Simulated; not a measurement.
InBiSe2S sheet (P3m1):

```
Bi In Se S
1.0
     4.03680    0.00000    0.00000
     2.01840    3.49597    0.00000
     0.00000    0.00000   36.93388
Bi In Se S
1 1 2 1
Direct
  0.33333 0.33333 0.26006
  0.66667 0.66667 0.36448
  0.00000 0.00000 0.31475
  0.66667 0.66667 0.21588
  0.33333 0.33333 0.39552
```

Task: How large are the leading components of χ(2) far below the gap, by density functional theory with PBE, without spin-orbit coupling?

Result: By program:

| component | unnamed code, PBE, with local fields (nm·pm/V) |
| --- | --- |
| xxy | 154.6 |
| xxz | 9.1 |
| yyy | 154.6 |
| yyz | 9.1 |

Sizes are given without sign. The space group P3m1 has no centre of inversion. A semilocal gap that is too small makes χ(2) too large.

Cells made by substitution are models, which may or may not match a known phase.

Wall times of the underlying runs (PBE, InBiSe2S, 5 atoms, k-mesh 8×8×1, cutoff 420 eV), all on 4 threads of Arm Neoverse V2, shared host:

| run | wall time |
| --- | --- |
| cell relaxation | 28 s |
| SCF and bands | 19 s |
| dielectric response | 18 min |

[Logs are printed without paths, hosts, clocks, repeated set-up lines and the standing remarks that a program may print on its own settings, such as how far it seeks lower states.]
